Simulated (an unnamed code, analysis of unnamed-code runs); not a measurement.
# Mg_Al (−1) in a 72-atom cell of AlN (P6_3mc)

Wanted: the geometry of Mg_Al at charge −1 in AlN (P6_3mc), and the states that it brings. We take a cell of 72 host atoms with 1 Al taken out and 1 Mg put in.

Method: plane-wave PAW DFT, PBE; relaxation and single points of a defect supercell at fixed charge in a uniform background, in the unnamed code.

## 1. The starting structure

The cell holds 72 atoms: 35 Al, 36 N and 1 Mg. Its edges and angles: a = 9.389 Å, b = 9.389 Å, c = 10.035 Å, α = 90.0°, β = 90.0°, γ = 120.0°. It derives from AlN (space group P6_3mc). Nearest the centre at fractional (0.444, 0.556, 0.500): Mg34 at 0.00 Å, N11 at 1.90 Å, N43 at 1.90 Å, N35 at 1.90 Å, N40 at 1.91 Å, Al9 at 3.09 Å, Al13 at 3.09 Å, Al41 at 3.09 Å. The cell carries charge −1.

Coordinates:

```xyz
72
Lattice="9.3893 0.0000 0.0000 -4.6946 8.1313 0.0000 0.0000 0.0000 10.0348" Properties=species:S:1:pos:R:3 pbc="T T T"
Al    1.5649    0.9035    2.5049
Al    0.0000    1.8070    5.0136
N     1.5649    0.9035    4.4192
N     0.0000    1.8070    1.9104
Al    1.5649    0.9035    7.5223
Al    0.0000    1.8070   10.0310
N     1.5649    0.9035    9.4366
N     0.0000    1.8070    6.9279
Al    0.0000    3.6139    2.5049
Al   -1.5649    4.5174    5.0136
N     0.0000    3.6139    4.4192
N    -1.5649    4.5174    1.9104
Al    0.0000    3.6139    7.5223
Al   -1.5649    4.5174   10.0310
N     0.0000    3.6139    9.4366
N    -1.5649    4.5174    6.9279
Al   -1.5649    6.3244    2.5049
Al   -3.1298    7.2279    5.0136
N    -1.5649    6.3244    4.4192
N    -3.1298    7.2279    1.9104
Al   -1.5649    6.3244    7.5223
Al   -3.1298    7.2279   10.0310
N    -1.5649    6.3244    9.4366
N    -3.1298    7.2279    6.9279
Al    4.6946    0.9035    2.5049
Al    3.1298    1.8070    5.0136
N     4.6946    0.9035    4.4192
N     3.1298    1.8070    1.9104
Al    4.6946    0.9035    7.5223
Al    3.1298    1.8070   10.0310
N     4.6946    0.9035    9.4366
N     3.1298    1.8070    6.9279
Al    3.1298    3.6139    2.5049
Mg    1.5649    4.5174    5.0136
N     3.1298    3.6139    4.4192
N     1.5649    4.5174    1.9104
Al    3.1298    3.6139    7.5223
Al    1.5649    4.5174   10.0310
N     3.1298    3.6139    9.4366
N     1.5649    4.5174    6.9279
Al    1.5649    6.3244    2.5049
Al    0.0000    7.2279    5.0136
N     1.5649    6.3244    4.4192
N     0.0000    7.2279    1.9104
Al    1.5649    6.3244    7.5223
Al    0.0000    7.2279   10.0310
N     1.5649    6.3244    9.4366
N     0.0000    7.2279    6.9279
Al    7.8244    0.9035    2.5049
Al    6.2595    1.8070    5.0136
N     7.8244    0.9035    4.4192
N     6.2595    1.8070    1.9104
Al    7.8244    0.9035    7.5223
Al    6.2595    1.8070   10.0310
N     7.8244    0.9035    9.4366
N     6.2595    1.8070    6.9279
Al    6.2595    3.6139    2.5049
Al    4.6946    4.5174    5.0136
N     6.2595    3.6139    4.4192
N     4.6946    4.5174    1.9104
Al    6.2595    3.6139    7.5223
Al    4.6946    4.5174   10.0310
N     6.2595    3.6139    9.4366
N     4.6946    4.5174    6.9279
Al    4.6946    6.3244    2.5049
Al    3.1298    7.2279    5.0136
N     4.6946    6.3244    4.4192
N     3.1298    7.2279    1.9104
Al    4.6946    6.3244    7.5223
Al    3.1298    7.2279   10.0310
N     4.6946    6.3244    9.4366
N     3.1298    7.2279    6.9279
```

Screening for the image-charge correction: ε∞ = (4.49, 4.49, 4.72), ε0 = (8.15, 8.15, 9.65), computed on the host (DFPT, PBEsol, on the r2SCAN cell), and a cell off the functional's own equilibrium shifts the ionic part.

The cell's shortest repeat is 9.4 Å.

## 2. Relaxation, PBE

Each atom starts 0.05 Å or so off its site in a random direction: a symmetric start keeps its symmetry, and would miss off-centre moves and Jahn–Teller distortions. Forces are taken at the zone centre alone. The cell holds 1 electron more than the neutral one, with a uniform background that keeps it neutral on the whole.

Contents of qm1.relax_smeared/input.yaml:

```yaml
crystal:
  lattice:
    - [3.12975696, 3.0e-08, 0.0]
    - [-1.5648785, 2.71044902, 0.0]
    - [0.0, 0.0, 5.0174033]
  atoms:
    - { symbol: Al, position: [0.66666667, 0.33333333, 0.49923537] }
    - { symbol: Al, position: [0.33333333, 0.66666667, 0.99923537] }
    - { symbol: "N", position: [0.66666667, 0.33333333, 0.88076463] }
    - { symbol: "N", position: [0.33333333, 0.66666667, 0.38076463] }
  supercell: [3, 3, 2]
  defects: [{ substitution: { at: 33, symbol: Mg } }]
total_charge: -1
basis:
  ecutwfc: 420
  xc_grid: 2
hamiltonian:
  xc: pbe
  pseudopotentials: { kind: paw, paw: { folder: soft_1 } }
kpoints:
  mp_grid: { grid: [1, 1, 1] }
scf:
  occupations: { method: fermi_dirac, width: 0.01 }
  max_iter: 80
output:
  forces: true
  charged_corrections: { epsilon: [4.49, 4.49, 4.72], static_epsilon: [8.15, 8.15, 9.65] }
relax:
  f_tol: 0.01
  max_steps: 80
  random_displacement: { amplitude: 0.05, seed: 2201 }
checkpoint:
  write: "../qm1.relax_smeared.run"
  compress: false
  write_wavefunctions: true
  write_every: 100000
```

Started as:

```console
dft run input.yaml --threads 4 --pin off --max-ram 7536MiB --backend cpu --events-out ev --progress --plain --runs-dir out
```

Numbers of over 12 decimals in the logs are rounded to 6 here.

The program printed:

```text
[... repeated set-up lines and file paths are left out, and long positions are rounded to six places ...]
Engine: dft, aarch64-unknown-linux-gnu
Pseudopotentials: kind: paw
Pseudopotential: Al, paw, valence charge 3, recommended cutoff 420 eV (normal), soft_1/Al.paw
Pseudopotential: N, paw, valence charge 5, recommended cutoff 420 eV (normal), soft_1/N.paw
Pseudopotential: Mg, paw, valence charge 10, recommended cutoff 420 eV (normal), soft_1/Mg.paw
Functional definition: PBE
  parameter kappa = 0.804
  parameter beta = 0.066725
  exchange = pbe_x(kappa = kappa, mu = beta*pi^2/3)
  correlation = pbe_c(beta = beta)
Crystal: 72 atoms, lattice volume = 766.132 Å³
Basis set: ecut = 420 eV, 14913 PW (Γ), exchange–correlation on 128×128×144 points (8 copies of the dense FFT grid, shifted against one another)
Bands: 220, of which v1, the nominal top of the filled ones, is band 148 counted from 1 (147 counted from 0)
Symmetry: 1 space group operations
k-points: 1
Non-local potential: Al, projectors of the file, l = 0: 2, l = 1: 2, l = 2: 1
Non-local potential: N, projectors of the file, l = 0: 2, l = 1: 2, l = 2: 1
Non-local potential: Mg, projectors of the file, l = 0: 3, l = 1: 2, l = 2: 1
PAW form: soft (Blöchl's): semilocal exchange-correlation on the pseudo side does not see the compensation charge
PAW one-centre angular grid: Al, 110 points (default); XC on 64 Gauss nodes
PAW one-centre angular grid: N, 110 points (default); XC on 64 Gauss nodes
PAW one-centre angular grid: Mg, 110 points (default); XC on 64 Gauss nodes
Initial density: superposition of atomic densities (chi_scale 0.1, normalization cell, long waves kept (reshape's long-wave potential 0.25 eV rms))
Initial wavefunctions: pseudopotential atomic-orbital guess
Functional: x = pbe(κ = 0.804, μ = 0.219515), c = pbe(β = 0.066725)
SCF iter   1: F=—  HF=-34694.892807 eV  |F-HF|=—  |Δ(HF+E_count)|=         —  Δρ=1.34e-1  dr2=1.74e2  ethr=3.10e-3  ⟨swp⟩=6.0  Hψ=904  notcnv=0  defer=44
preconditioner: auto → Resta (q_TF=auto, 2.328 Å⁻¹)  ε∞=3.6  [insulator: Δε(μ)=5.090 eV  Ē_g=14.007 eV  σ=0.010 eV  W_gap=1.00  n_scr=162 (ndim 8)  ℏωp=22.8 eV  f_vac=0.000  D(μ)=0.00/eV (n_scr^D=0)  ε∞_Penn≈3.6]
SCF iter   2: F=—  HF=-34645.505965 eV  |F-HF|=—  |Δ(HF+E_count)|=    4.94e1  Δρ=4.62e-2  dr2=1.05e1  ethr=3.10e-3  ⟨swp⟩=3.0  Hψ=465  notcnv=0  defer=68
SCF iter   3: F=—  HF=-34643.753560 eV  |F-HF|=—  |Δ(HF+E_count)|=    1.75e0  Δρ=2.38e-2  dr2=2.90e0  ethr=3.10e-3  ⟨swp⟩=2.0  Hψ=255  notcnv=0  defer=68
SCF iter   4: F=—  HF=-34643.501372 eV  |F-HF|=—  |Δ(HF+E_count)|=   2.52e-1  Δρ=2.21e-3  dr2=3.29e-2  ethr=9.79e-4  ⟨swp⟩=3.0  Hψ=219  notcnv=0  defer=68
SCF iter   5: F=—  HF=-34643.520059 eV  |F-HF|=—  |Δ(HF+E_count)|=   1.87e-2  Δρ=1.36e-3  dr2=1.37e-2  ethr=1.11e-5  ⟨swp⟩=3.0  Hψ=405  notcnv=0  defer=68
SCF iter   6: F=—  HF=-34643.519336 eV  |F-HF|=—  |Δ(HF+E_count)|=   7.23e-4  Δρ=3.34e-4  dr2=8.01e-4  ethr=4.63e-6  ⟨swp⟩=2.0  Hψ=291  notcnv=0  defer=68
SCF iter   7: F=—  HF=-34643.519814 eV  |F-HF|=—  |Δ(HF+E_count)|=   4.78e-4  Δρ=8.77e-5  dr2=5.74e-5  ethr=2.71e-7  ⟨swp⟩=2.0  Hψ=303  notcnv=0  defer=68
SCF iter   8: F=—  HF=-34643.519840 eV  |F-HF|=—  |Δ(HF+E_count)|=   2.51e-5  Δρ=4.60e-5  dr2=1.54e-5  ethr=1.94e-8  ⟨swp⟩=2.0  Hψ=300  notcnv=0  defer=68
SCF iter   9: F=-34643.519838 eV  HF=-34643.519838 eV  |F-HF|=1.31e-7  |Δ(HF+E_count)|=   1.99e-6  Δρ=8.51e-6  dr2=3.70e-7  ethr=8.45e-10  ⟨swp⟩=2.0  Hψ=666  notcnv=0
SCF 1 converged in 9 iterations: F = -34643.519838 eV  dr2 = 3.70e-7
  greatest PAW one-centre occupation: 1.000 electrons in one spin orbital (limit 2), on the Mg atom at site 33 (counted from 0), in its partial waves of l = 1
relax step   1: F+E_penalty+E_count = -34643.51983765 eV  Δ(F+E_penalty+E_count) = +0.000e0 eV  max|allowed force component| = 3.445e0 eV/Å  Δτ_max = 0.0000 Å  (9 SCF iters, dr2 threshold 2.50e-6 eV, accepted)
[... the SCF cycles and remarks between the steps are left out from here to the last step ...]
relax step   2: F+E_penalty+E_count = -34645.27353045 eV  Δ(F+E_penalty+E_count) = -1.754e0 eV  max|allowed force component| = 1.739e0 eV/Å  Δτ_max = 0.0872 Å  (5 SCF iters, dr2 threshold 1.00e-4 eV, accepted)
relax step   3: F+E_penalty+E_count = -34646.03062628 eV  Δ(F+E_penalty+E_count) = -7.571e-1 eV  max|allowed force component| = 6.293e-2 eV/Å  Δτ_max = 0.0943 Å  (5 SCF iters, dr2 threshold 1.00e-4 eV, accepted)
relax step   4: F+E_penalty+E_count = -34646.03064811 eV  Δ(F+E_penalty+E_count) = -2.183e-5 eV  max|allowed force component| = 6.251e-2 eV/Å  Δτ_max = 0.0000 Å  (4 SCF iters, accepted)
relax step   5: F+E_penalty+E_count = -34646.03183632 eV  Δ(F+E_penalty+E_count) = -1.188e-3 eV  max|allowed force component| = 1.884e-2 eV/Å  Δτ_max = 0.0130 Å  (5 SCF iters, dr2 threshold 2.44e-7 eV, accepted)
SCF iter   1: F=—  HF=-34646.032379 eV  |F-HF|=—  |Δ(HF+E_count)|=         —  Δρ=1.11e-4  dr2=7.00e-5  ethr=3.51e-7  ⟨swp⟩=4.0  Hψ=511  notcnv=0  defer=65
SCF iter   2: F=—  HF=-34646.031946 eV  |F-HF|=—  |Δ(HF+E_count)|=   4.33e-4  Δρ=5.79e-5  dr2=1.95e-5  ethr=2.36e-8  ⟨swp⟩=2.0  Hψ=398  notcnv=0  defer=65
SCF iter   3: F=—  HF=-34646.031943 eV  |F-HF|=—  |Δ(HF+E_count)|=   2.75e-6  Δρ=1.90e-5  dr2=2.64e-6  ethr=6.60e-9  ⟨swp⟩=2.0  Hψ=303  notcnv=0  defer=65
SCF iter   4: F=—  HF=-34646.031943 eV  |F-HF|=—  |Δ(HF+E_count)|=   5.29e-7  Δρ=4.28e-6  dr2=1.06e-7  ethr=8.91e-10  ⟨swp⟩=2.0  Hψ=302  notcnv=0  defer=65
SCF iter   5: F=-34646.031943 eV  HF=-34646.031943 eV  |F-HF|=4.55e-9  |Δ(HF+E_count)|=   1.27e-8  Δρ=1.21e-6  dr2=1.06e-8  ethr=3.38e-11  ⟨swp⟩=3.0  Hψ=520  notcnv=0
SCF 6 converged in 5 iterations: F = -34646.031943 eV  dr2 = 1.06e-8
relax step   6: F+E_penalty+E_count = -34646.03194274 eV  Δ(F+E_penalty+E_count) = -1.064e-4 eV  max|allowed force component| = 9.407e-4 eV/Å  Δτ_max = 0.0028 Å  (5 SCF iters, accepted)
NSCF: frozen V_eff on 1 k-points
the band table was solved once a step of the walk had ended and its energy, with any forces and stress, was formed, with the checks that follow a solve (1120 applications of the Hamiltonian). They found nothing against the state; [...]
SCF converged after 5 iterations
Free energy (F): -34646.031943 eV
Harris-Foulkes:  -34646.031943 eV  (|F-HF|=4.55e-9)
Internal energy: -34646.031943 eV  (E = F + TS)
E sigma→0 (E₀):  -34646.031943 eV
Fermi energy:    9.090078 eV
--- Per-component energies (eV) ---
  E_band       = 205.921639
  E_kinetic    = 5694.779116
  E_local      = -9589.361388  (includes V_loc(G=0)·N_el)
  E_nonlocal   = 1782.749464
  E_hartree    = 3542.152215
  E_xc         = -3559.588476
  E_vxc        = -3863.097427  (∫ρ·V_xc dr)
  E_paw        = -21352.339352  (= ΣΔE_a)
  E_vpaw       = -903.481823  (= ΣTr[D̂ρ^β])
  E_aug_tail   = 0.031192  (compensation charges beyond the density's cutoff)
  E_ewald      = -11164.454713
  E_smearing   = -0.000000  (= −TS)
  E_closure    = -0.000000  (closes the sum)
  E_deformation_potential = -16.845638  (in the stress; not in F)
  Σ components = -34646.031943   (vs F -34646.031943, Δ=0.00e0)
--- Forces (eV/Å), atoms counted from 1 ---
  atom   1  Al    -0.00000188    -0.00010879    -0.00011591
  atom   2  Al    -0.00000719    -0.00025158    -0.00010993
  [... 6 atoms left out ...]
  atom   9  Al     0.00023418     0.00005773    -0.00022096
  [... 1 atom left out ...]
  atom  11  N     -0.00000256     0.00006683    -0.00017852
  [... 1 atom left out ...]
  atom  13  Al    -0.00013066    -0.00007378     0.00026959
  [... 19 atoms left out ...]
  atom  33  Al    -0.00025492     0.00013102    -0.00018215
  atom  34  Mg    -0.00002093     0.00005586     0.00045683
  atom  35  N      0.00000223     0.00001723    -0.00026781
  [... 4 atoms left out ...]
  atom  40  N      0.00004770    -0.00009342     0.00035557
  atom  41  Al     0.00004308    -0.00023972    -0.00020287
  [... 1 atom left out ...]
  atom  43  N     -0.00001930     0.00004302    -0.00012796
  [... 1 atom left out ...]
  atom  45  Al     0.00001894     0.00009510     0.00025898
  [... 27 atoms left out ...]
  max |Σ_I F_I| component: 1.93e-5 eV/Å
--- Charged-cell corrections in eV (Makov–Payne, q = -1.000 e, ε = [8.150, 8.150, 9.650]) ---
  F (periodic)     = -34646.031943  (uncorrected; the corrections below are reported, never added to it)
  E_corr1          = +0.260789  (monopole, q²α_M/2ε̄L, of the cell on which ε is isotropic)
  F Makov-Payne    = -34645.771153  (F + E_corr1; no measured alignment; for a localised charge, not one spread in a band: unchecked)
  no potential alignment in this run, which stands beside a crystal: run the host's input off dft write-host-input, and read the two finished runs by dft place-levels (neither reads a slab, a wire or a sheet, whose cell leaves a vacuum)
--- Band table (eV) ---
  k-point 0: bands = ["-65.1477", "-31.9198", "-31.9055", "-31.9055", [... 212 left out ...] "17.2634", "17.4732", "17.4925", "17.9623"]
--- Relaxed structure (6 steps of the walk, 6 accepted, 0 SCFs on fresh bases) ---
  F+E_penalty+E_count = -34646.03194274 eV   max|allowed force component| = 9.407e-4 eV/Å
  atoms:
    - { symbol: Al, position: [0.222195, 0.111355, 0.249561] }
    - { symbol: Al, position: [0.110364, 0.223445, 0.498497] }
    [... 6 atoms left out ...]
    - { symbol: Al, position: [0.220512, 0.443727, 0.249793] }
    [... 1 atom left out ...]
    - { symbol: N, position: [0.207141, 0.437041, 0.435954] }
    [... 1 atom left out ...]
    - { symbol: Al, position: [0.223113, 0.445028, 0.750873] }
    [... 19 atoms left out ...]
    - { symbol: Al, position: [0.556251, 0.443727, 0.249793] }
    - { symbol: Mg, position: [0.444337, 0.555639, 0.498258] }
    - { symbol: N, position: [0.562936, 0.437042, 0.435955] }
    [... 4 atoms left out ...]
    - { symbol: N, position: [0.444338, 0.555641, 0.705279] }
    - { symbol: Al, position: [0.556250, 0.779465, 0.249793] }
    [... 1 atom left out ...]
    - { symbol: N, position: [0.562936, 0.792836, 0.435954] }
    [... 1 atom left out ...]
    - { symbol: Al, position: [0.554951, 0.776866, 0.750873] }
    [... 27 atoms left out ...]
```

Elapsed: 19 s, on 4 threads of Arm Neoverse V2, shared host; peak memory 0.86 GiB.

Relaxation path:

```
step  energy less that of the first step (eV)  largest force component (eV/Å)
   1                                   0.0000                          3.4447
   2                                  -1.7537                          1.7386
   3                                  -2.5108                          0.0629
   4                                  -2.5108                          0.0625
   5                                  -2.5120                          0.0188
   6                                  -2.5121                          0.0009
```

The atoms that moved most (Å, from the sites as typed, ahead of the random displacement):

```
atom      dx      dy      dz  length
 N40   0.000   0.000   0.150   0.150
 N11  -0.105  -0.061  -0.044   0.129
 N35   0.105  -0.061  -0.044   0.129
 N43   0.000   0.122  -0.044   0.129
 N47   0.000   0.016   0.025   0.030
 N15  -0.014  -0.008   0.025   0.030
 N39   0.014  -0.008   0.025   0.030
 Al2  -0.011   0.009  -0.010   0.018
```

The largest force component ends at 0.0009 eV/Å, within the tolerance of 0.01 eV/Å. The energy fell by 2.51 eV, counted from the randomly displaced start.

Neighbours of Mg34 at the end:

```
atom  distance (Å)
 N35         2.028
 N11         2.028
 N43         2.028
 N40         2.077
 N36         3.085
Al33         3.087
 Al9         3.087
Al41         3.087
Al13         3.108
Al37         3.108
Al45         3.108
Al26         3.127
Al10         3.127
Al58         3.127
Al42         3.127
 Al2         3.127
```

(Continued in part 2 of 2.)

[Logs are printed without paths, hosts, clocks, repeated set-up lines and the standing remarks that a program may print on its own settings, such as how far it seeks lower states.]

[Hosts, paths, dates, database ids (printed as entryN), source tags and the programs' standing remarks are cut or masked in the printed files.]

[A defect's name tells the site on which it was built; relaxed atoms can leave that site.]

[For some hosts the program warned that the k-mesh of the response run may be too coarse for force constants and the static dielectric constant; such warnings are not shown here.]
